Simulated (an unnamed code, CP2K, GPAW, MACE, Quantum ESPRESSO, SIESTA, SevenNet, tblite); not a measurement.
**CP2K on liquid K2CO3 at 1100 K (108 atoms): settings against a plane-wave reference**

How do the settings of CP2K change the result for liquid K2CO3 at 1100 K (108 atoms)? A plane-wave run serves as the yardstick.

Method: the method is named at each step, in CP2K 2026.2.

**1. The starting structure**

The cell holds 108 atoms: 18 C, 54 O and 36 K. Its edges and angles: a = 12.892 Å, b = 12.892 Å, c = 12.892 Å, α = 90.0°, β = 90.0°, γ = 90.0°. 36 K+, 18 CO3 2- placed at random, at 1.93 g/cm³; overlaps pushed apart, then 10 ps at 1500 K with harmonic planar carbonate ions with charges +1 on C and -1 on O; Joung-Cheatham ions (J. Phys. Chem. B 112, 9020 (2008)); charges of ions scaled by 0.8. Snapshot after 20 ps at 1100 K and fixed volume. The starting density is a measured one. Then every atom was moved at random, 0.03 Å r.m.s. a Cartesian component.

The yardstick, on the same geometry:

```
method                                           : Kohn-Sham DFT, PBE, SSSP efficiency 1.3.0 pseudopotentials, plane waves (Quantum ESPRESSO 7.5); sssp-pbe-1.3.0-efficiency, cutoffs 60/480 Ry, Γ point
r.m.s. force component                           : 3.018 eV/Å
longest force                                    : 14.88 eV/Å
pressure                                         : 6.856 GPa
gap (highest filled to lowest empty level) : 0.9407 eV
time                                             : 29 min on 1 thread of Arm Neoverse V1, shared host
CPU time                                         : 29 min
```

**2. PBE, DZVP-UZH, 600/50 Ry, OT DIIS**

Method: Kohn-Sham DFT, PBE, GTH-PBE pseudopotentials, Gaussian and plane waves, DZVP-MOLOPT (UZH set), orbital transformation.

The input, input.inp:

```
&GLOBAL
  PROJECT cell
  RUN_TYPE ENERGY_FORCE
  PRINT_LEVEL LOW
&END GLOBAL
&FORCE_EVAL
  METHOD QS
  STRESS_TENSOR ANALYTICAL
  &DFT
    BASIS_SET_FILE_NAME BASIS_MOLOPT_UZH
    POTENTIAL_FILE_NAME POTENTIAL_UZH
    &MGRID
      CUTOFF 600
      REL_CUTOFF 50
      NGRIDS 5
    &END MGRID
    &QS
      EPS_DEFAULT 1.0E-12
    &END QS
    &SCF
      SCF_GUESS ATOMIC
      EPS_SCF 1.0E-06
      MAX_SCF 30
      &OT
        MINIMIZER DIIS
        PRECONDITIONER FULL_ALL
        ENERGY_GAP 0.001
      &END OT
      &OUTER_SCF
        EPS_SCF 1.0E-06
        MAX_SCF 8
      &END OUTER_SCF
      &PRINT
        &RESTART OFF
        &END RESTART
      &END PRINT
    &END SCF
    &XC
      &XC_FUNCTIONAL PBE
      &END XC_FUNCTIONAL
    &END XC
    &PRINT
      &MULLIKEN ON
      &END MULLIKEN
      &HIRSHFELD ON
        SHAPE_FUNCTION DENSITY
      &END HIRSHFELD
      &MO_CUBES
        NHOMO 1
        NLUMO 4
        WRITE_CUBE F
      &END MO_CUBES
    &END PRINT
  &END DFT
  &SUBSYS
    &CELL
      A 12.89176 0.00000 0.00000
      B 0.00000 12.89176 0.00000
      C 0.00000 0.00000 12.89176
    &END CELL
    &TOPOLOGY
      COORD_FILE_NAME structure.xyz
      COORD_FILE_FORMAT XYZ
    &END TOPOLOGY
    &KIND C
      BASIS_SET DZVP-MOLOPT-PBE-GTH-q4
      POTENTIAL GTH-PBE-q4
    &END KIND
    &KIND O
      BASIS_SET DZVP-MOLOPT-PBE-GTH-q6
      POTENTIAL GTH-PBE-q6
    &END KIND
    &KIND K
      BASIS_SET DZVP-MOLOPT-PBE-GTH-q9
      POTENTIAL GTH-PBE-q9
    &END KIND
  &END SUBSYS
  &PRINT
    &FORCES ON
    &END FORCES
    &STRESS_TENSOR ON
    &END STRESS_TENSOR
  &END PRINT
&END FORCE_EVAL
```

The input, structure.xyz:

```xyz
108

C 3.22010 5.00948 8.64328
O 2.06926 4.85065 9.19647
O 4.05136 4.13619 8.57998
O 3.55013 6.29750 8.47801
C 11.73833 7.70347 12.67956
O 11.71745 8.78445 0.19699
O 10.85486 7.28410 11.93725
O 12.79662 6.97779 0.15921
C 10.86904 2.08473 2.47006
O 11.41630 3.17769 2.26573
O 9.85820 1.93660 1.94163
O 11.19263 1.13486 3.49006
C 10.16025 1.33249 8.00256
O 8.95139 1.69217 8.06625
O 10.63196 0.42388 8.73365
O 10.98107 2.06436 7.31478
C 12.78966 0.76861 11.48037
O 0.03391 2.03316 11.37324
O 11.76657 0.35311 11.73705
O 0.97900 0.22457 11.73808
C 3.85012 12.32865 8.26181
O 3.30171 11.27436 8.19542
O 5.24269 12.34090 8.01919
O 3.31550 0.38353 8.75570
C 3.23957 12.33187 3.38293
O 2.81105 0.00155 2.34179
O 2.50951 11.43035 3.76478
O 4.33137 12.72907 3.77277
C 8.20161 4.94657 11.20023
O 7.76032 6.10786 10.93840
O 9.39500 4.67249 11.66524
O 7.41985 3.90156 10.75302
C 2.88685 4.22966 12.88622
O 3.00546 3.03820 0.25423
O 2.32761 5.04300 0.97010
O 3.29023 4.83866 11.94409
C 7.22506 12.74686 12.59332
O 7.90458 11.83580 12.07803
O 6.61992 0.44631 11.73924
O 7.12167 0.08380 0.96546
C 2.89742 3.81764 5.17527
O 2.47599 2.81337 5.62777
O 4.11054 4.09919 5.43452
O 2.16105 4.67326 4.79883
C 6.80272 4.38732 3.76298
O 7.34315 5.41351 3.25788
O 7.07049 3.97788 4.91215
O 6.05358 3.70032 3.04980
C 8.91826 10.59844 3.79972
O 8.54775 9.61429 3.04955
O 8.08172 11.38097 4.01978
O 10.26532 10.62126 3.90092
C 7.68774 9.11099 8.13638
O 6.87066 9.84118 7.64365
O 8.58359 9.55421 8.98697
O 7.75001 7.79887 7.91399
[... 48 atom lines left out ...]
K 6.92171 7.56450 4.93870
K 3.53080 2.44956 2.61303
K 9.43819 4.93664 1.38741
K 2.86958 2.38420 10.28453
```

The run is started by

```console
> OMP_NUM_THREADS=2 cp2k.psmp -i input.inp > output.txt
```

Numbers of over 12 decimals in the logs are rounded to 6 here.

What it wrote:

```text
CP2K| version string:                                       CP2K version 2026.2
 CP2K| Input file name                                                 input.inp
 GLOBAL| Basis set file name                                    BASIS_MOLOPT_UZH
 GLOBAL| Potential file name                                       POTENTIAL_UZH
 GLOBAL| Run type                                                   ENERGY_FORCE
 GLOBAL| Total number of message passing processes                             1
 GLOBAL| Number of threads for this process                                    2
 TOTAL NUMBERS AND MAXIMUM NUMBERS
  Total number of            - Atomic kinds:                                   3
                             - Atoms:                                        108
                             - Shell sets:                                   108
                             - Shells:                                       576
                             - Primitive Cartesian functions:                576
                             - Cartesian basis functions:                   1548
                             - Spherical basis functions:                   1440
  Maximum angular momentum of- Orbital basis functions:                        2
                             - Local part of the GTH pseudopotential:          2
                             - Non-local part of the GTH pseudopotential:      3
 SCF PARAMETERS         Density guess:                                    ATOMIC
                        max_scf:                                              30
                        eps_scf:                                        1.00E-06
                        Outer loop SCF in use
                        eps_scf                                         1.00E-06
                        max_scf                                                8
 Extrapolation method: initial_guess
 Number of electrons:                                                        720
[... lines left out ...]
  Step     Update method    Convergence         Total energy    Change
[... lines left out ...]
  Total energy:                                             -1987.756674
[... lines left out ...]
                                         using   7 DIIS vectors
                                         safer DIIS on
  Preconditioner : FULL_ALL            : diagonalization, state selective
  Precond_solver : DEFAULT
  stepsize       :    0.15000000                  energy_gap     :    0.00100000
  eps_taylor     :   0.10000E-15                  max_taylor     :             4
  ----------------------------------- OT ---------------------------------------
  Step     Update method    Convergence         Total energy    Change
[...]
6 OT DIIS     0.15E+00      -     0.00000128     -1987.7662569072 -6.68E-08
     7 OT DIIS     0.15E+00      -     0.00000039     -1987.7662569378 -3.06E-08
  *** SCF run converged in     7 steps ***
  Electronic density on regular grids:       -720.0000000140       -0.0000000140
  Core density on regular grids:              719.9999999997       -0.0000000003
  Total charge density on r-space grids:       -0.0000000143
  Total charge density g-space grids:          -0.0000000143
  Overlap energy of the core charge distribution:               2.21148e-05
  Self energy of the core charge distribution:              -4657.738308
  Core Hamiltonian energy:                                   1234.385001
  Hartree energy:                                            1817.655596
  Exchange-correlation energy:                               -382.068568
  Total energy:                                             -1987.766257
  outer SCF iter =    2 RMS gradient =   0.39E-06 energy =      -1987.7662569378
  outer SCF loop converged in   2 iterations or   37 steps
 !-----------------------------------------------------------------------------!
                     Mulliken Population Analysis
 #  Atom  Element  Kind  Atomic population                           Net charge
       1     C        1          3.709882                              0.290118
       2     O        2          6.603394                             -0.603394
       3     O        2          6.490699                             -0.490699
[...]
107     K        3          8.250588                              0.749412
     108     K        3          8.276680                              0.723320
 # Total charge                            720.000000                 -0.000000
 !-----------------------------------------------------------------------------!
 !-----------------------------------------------------------------------------!
                           Hirshfeld Charges
  #Atom  Element  Kind  Ref Charge     Population                    Net charge
      1       C      1       4.000          3.816                         0.184
      2       O      2       6.000          6.338                        -0.338
      3       O      2       6.000          6.279                        -0.279
[...]
107       K      3       9.000          8.547                         0.453
    108       K      3       9.000          8.634                         0.366
  Total Charge                                                           -0.000
 !-----------------------------------------------------------------------------!
  Eigenvalues of the occupied subspace spin            1
      -1.06163292     -1.05102843     -1.04840592     -1.04835133
      -1.04516510     -1.04082802     -1.03726286     -1.03651115
      -1.03297289     -1.02316869     -1.02170241     -1.02153398
[...]
0.09370404      0.09964403      0.10024382      0.12503201
 Fermi Energy [eV] :    3.402294
  Using OT eigensolver for additional unoccupied orbitals spin            1
  Lowest Eigenvalues of the unoccupied subspace spin            1
 OT| Eigensolver reached convergence in 175 iterations
       0.15689776      0.18285380      0.18812325      0.19449906
 HOMO - LUMO gap [eV] :    0.867111
 ENERGY| Total FORCE_EVAL ( QS ) energy [hartree]          -1987.766257
 FORCES| Atomic forces [hartree/bohr]
 FORCES|   Atom     x               y               z               |f|
 FORCES|      1 -2.95803596E-02  9.07045499E-02  4.03811181E-02   1.03599941E-01
 FORCES|      2 -5.15263457E-02 -2.73004240E-02 -4.35083153E-03   5.84739873E-02
 FORCES|      3  7.34995583E-02 -8.03079721E-02 -1.80460247E-02   1.10350417E-01
[...]
FORCES|    107 -7.45249195E-03 -6.40459773E-03  2.44363602E-03   1.01257032E-02
 FORCES|    108 -8.30794435E-03  1.12594609E-02 -1.92452156E-03   1.41244888E-02
 FORCES| Sum    -4.30149345E-03 -7.65779829E-03  1.36232720E-02
 FORCES| Total atomic force                                       1.62092029E-02
 STRESS| Analytical stress tensor [bar]
 STRESS|                        x                   y                   z
 STRESS|      x        9.12408988335E+04   3.33296345011E+03   3.35403794297E+03
 STRESS|      y        3.33296345011E+03   1.12648525344E+05  -1.53783591993E+04
 STRESS|      z        3.35403794297E+03  -1.53783591993E+04   4.64791246710E+04
 STRESS| 1/3 Trace                                             8.34561829496E+04
```

Banners, paths, timers and routine set-up lines are dropped from the logs unmarked, and long logs keep their key lines alone; longer cuts are marked.

Against the reference:

| Quantity | Value |
| --- | --- |
| r.m.s. force component | 3.27 eV/Å |
| r.m.s. difference of force components | 295.9 meV/Å |
| longest difference of force vectors | 1159 meV/Å |
| force difference over r.m.s. force | 9.804 % |
| slope of forces against the reference's | 1.082 |
| correlation of force components | 0.9988 |
| gap (highest filled to lowest empty level) | 0.8671 eV |
| gap difference | -0.0736 eV |
| pressure | 8.346 GPa |
| pressure difference | 1.489 GPa |

Length of the force difference by element (eV/Å):

| element | atoms | mean | most |
| --- | --- | --- | --- |
| C | 18 | 0.37 | 0.74 |
| K | 36 | 0.055 | 0.11 |
| O | 54 | 0.65 | 1.2 |

Local excerpt of 9 atoms (numbers count through the whole input) about O19, which bears the longest force; x, y, z are measured from there.

| atom | x | y | z | distance (Å) | bonds | Hirshfeld charge (e) | Fx | Fy | Fz (eV/Å) |
| --- | --- | --- | --- | --- | --- | --- | --- | --- | --- |
| O19 | 0.00 | 0.00 | 0.00 | 0.00 | 5 | -0.27 | -13.90 | -7.47 | 2.08 |
| C17 | 1.02 | 0.42 | -0.26 | 1.13 | 3 | 0.14 | 7.91 | 7.05 | 1.13 |
| O18 | 1.16 | 1.68 | -0.36 | 2.07 | 5 | -0.35 | 0.22 | 5.23 | -2.55 |
| O20 | 2.10 | -0.13 | 0.00 | 2.11 | 6 | -0.33 | 6.24 | -5.41 | 0.19 |
| K102 | -1.20 | 2.17 | -1.33 | 2.82 | 6 | 0.40 | -0.86 | 0.03 | 0.37 |
| K97 | -0.93 | -2.90 | -0.82 | 3.15 | 6 | 0.40 | -0.60 | 0.16 | -0.18 |
| K100 | 1.55 | -0.54 | -2.70 | 3.16 | 7 | 0.41 | 0.20 | 0.11 | -0.57 |
| O15 | -1.13 | 0.07 | -3.00 | 3.21 | 5 | -0.31 | 0.71 | -3.26 | 1.36 |
| K74 | 1.39 | 0.22 | 2.94 | 3.26 | 5 | 0.44 | 0.34 | -0.05 | -0.19 |

Forces lie 9.8 % from the reference's.

The forces add up to 0.83 eV/Å instead of zero, usually a sign of too coarse a grid.

**3. PBE, DZVP-MOLOPT-SR, 600/50 Ry, OT DIIS**

Method: Kohn-Sham DFT, PBE, GTH-PBE pseudopotentials, Gaussian and plane waves, DZVP-MOLOPT-SR-GTH, orbital transformation.

Edit input.inp of step 2 so:

```diff
@@ -9,4 +9,4 @@
   &DFT
-    BASIS_SET_FILE_NAME BASIS_MOLOPT_UZH
-    POTENTIAL_FILE_NAME POTENTIAL_UZH
+    BASIS_SET_FILE_NAME BASIS_MOLOPT
+    POTENTIAL_FILE_NAME GTH_POTENTIALS
     &MGRID
@@ -60,8 +60,31 @@
     &END CELL
-    &TOPOLOGY
-      COORD_FILE_NAME structure.xyz
-      COORD_FILE_FORMAT XYZ
-    &END TOPOLOGY
+    &COORD
+      C 3.22010 5.00948 8.64328
+      O 2.06926 4.85065 9.19647
+      O 4.05136 4.13619 8.57998
+      O 3.55013 6.29750 8.47801
+      C 11.73833 7.70347 12.67956
+      O 11.71745 8.78445 0.19699
+      O 10.85486 7.28410 11.93725
+      O 12.79662 6.97779 0.15921
+      C 10.86904 2.08473 2.47006
+      O 11.41630 3.17769 2.26573
+      O 9.85820 1.93660 1.94163
+      O 11.19263 1.13486 3.49006
+      C 10.16025 1.33249 8.00256
+      O 8.95139 1.69217 8.06625
+      O 10.63196 0.42388 8.73365
+      O 10.98107 2.06436 7.31478
+      C 12.78966 0.76861 11.48037
+      O 0.03391 2.03316 11.37324
+      O 11.76657 0.35311 11.73705
+      O 0.97900 0.22457 11.73808
+[... 84 atom lines left out ...]
+      K 6.92171 7.56450 4.93870
+      K 3.53080 2.44956 2.61303
+      K 9.43819 4.93664 1.38741
+      K 2.86958 2.38420 10.28453
+    &END COORD
     &KIND C
-      BASIS_SET DZVP-MOLOPT-PBE-GTH-q4
+      BASIS_SET DZVP-MOLOPT-SR-GTH-q4
       POTENTIAL GTH-PBE-q4
@@ -69,3 +92,3 @@
     &KIND O
-      BASIS_SET DZVP-MOLOPT-PBE-GTH-q6
+      BASIS_SET DZVP-MOLOPT-SR-GTH-q6
       POTENTIAL GTH-PBE-q6
@@ -73,3 +96,3 @@
     &KIND K
-      BASIS_SET DZVP-MOLOPT-PBE-GTH-q9
+      BASIS_SET DZVP-MOLOPT-SR-GTH-q9
       POTENTIAL GTH-PBE-q9
```

What it wrote:

```text
CP2K| version string:                                       CP2K version 2026.2
 CP2K| Input file name                                                 input.inp
 GLOBAL| Basis set file name                                        BASIS_MOLOPT
 GLOBAL| Potential file name                                      GTH_POTENTIALS
 GLOBAL| Run type                                                   ENERGY_FORCE
 GLOBAL| Total number of message passing processes                             1
 GLOBAL| Number of threads for this process                                    2
 TOTAL NUMBERS AND MAXIMUM NUMBERS
  Total number of            - Atomic kinds:                                   3
                             - Atoms:                                        108
[... lines left out ...]
 Number of electrons:                                                        720
[... lines left out ...]
  Step     Update method    Convergence         Total energy    Change
[... lines left out ...]
  Total energy:                                             -1987.613888
[... lines left out ...]
  Step     Update method    Convergence         Total energy    Change
[... lines left out ...]
  *** SCF run converged in     8 steps ***
[... lines left out ...]
  Total energy:                                             -1987.632121
[... lines left out ...]
  outer SCF loop converged in   2 iterations or   38 steps
[... lines left out ...]
  Total Charge                                                           -0.000
 !-----------------------------------------------------------------------------!
  Eigenvalues of the occupied subspace spin            1
      -1.07929197     -1.06910199     -1.06640454     -1.06608161
      -1.06251982     -1.05806100     -1.05469442     -1.05408137
      -1.05033799     -1.04107508     -1.03942578     -1.03888614
[...]
0.09371211      0.09956748      0.10028277      0.12523268
 Fermi Energy [eV] :    3.407754
  Using OT eigensolver for additional unoccupied orbitals spin            1
  Lowest Eigenvalues of the unoccupied subspace spin            1
 OT| Eigensolver reached convergence in 161 iterations
       0.15533279      0.18165067      0.18638376      0.19341639
 HOMO - LUMO gap [eV] :    0.819066
 ENERGY| Total FORCE_EVAL ( QS ) energy [hartree]          -1987.632122
 FORCES| Atomic forces [hartree/bohr]
 FORCES|   Atom     x               y               z               |f|
 FORCES|      1 -2.84061028E-02  9.02026479E-02  4.26893649E-02   1.03758403E-01
 FORCES|      2 -4.64862303E-02 -2.65567263E-02 -7.04161438E-03   5.39982746E-02
 FORCES|      3  6.85342662E-02 -7.55090676E-02 -1.79824625E-02   1.03546772E-01
[...]
FORCES|    107 -7.43192523E-03 -6.71211035E-03  2.29689433E-03   1.02743205E-02
 FORCES|    108 -8.31802204E-03  1.10526200E-02 -2.28621060E-03   1.40205798E-02
 FORCES| Sum    -4.27648756E-03 -7.99858226E-03  1.34652558E-02
 FORCES| Total atomic force                                       1.62351094E-02
 STRESS| Analytical stress tensor [bar]
 STRESS|                        x                   y                   z
 STRESS|      x        8.29521255599E+04   3.65039515191E+03   3.00337233476E+03
 STRESS|      y        3.65039515191E+03   1.04295575825E+05  -1.46890253382E+04
 STRESS|      z        3.00337233476E+03  -1.46890253382E+04   4.09137088187E+04
 STRESS| 1/3 Trace                                             7.60538034011E+04
```

Compared with the plane-wave run:

```yaml
r_m_s_force_component: 3.16 eV/Å
r_m_s_difference_of_force_components: 159.7 meV/Å
longest_difference_of_force_vectors: 675.6 meV/Å
force_difference_over_r_m_s_force: 5.29 %
slope_of_forces_against_the_reference_s: 1.047
correlation_of_force_components: 0.9997
spacing_of_highest_filled_and_lowest_empty_level: 0.8191 eV
gap_difference: -0.1216 eV
pressure: 7.605 GPa
pressure_difference: 0.7491 GPa
```

Against the first run (9.8 %), the force difference from the reference is 5.3 %, with 1440 basis functions against 1440; this set comes with other potentials too, so the change isn't the basis's alone.

The forces add up to 0.83 eV/Å instead of zero, usually a sign of too coarse a grid.

[end of part 1 of 2]

[Also dropped from logs without a mark: logging warnings of Python, and SIESTA's first energy breakdown and zero terms.]

[Logs are printed without paths, hosts, clocks, repeated set-up lines and the standing remarks that a program may print on its own settings, such as how far it seeks lower states.]

[Hosts, paths, dates, database ids (printed as entryN), source tags and the programs' standing remarks are cut or masked in the printed files.]
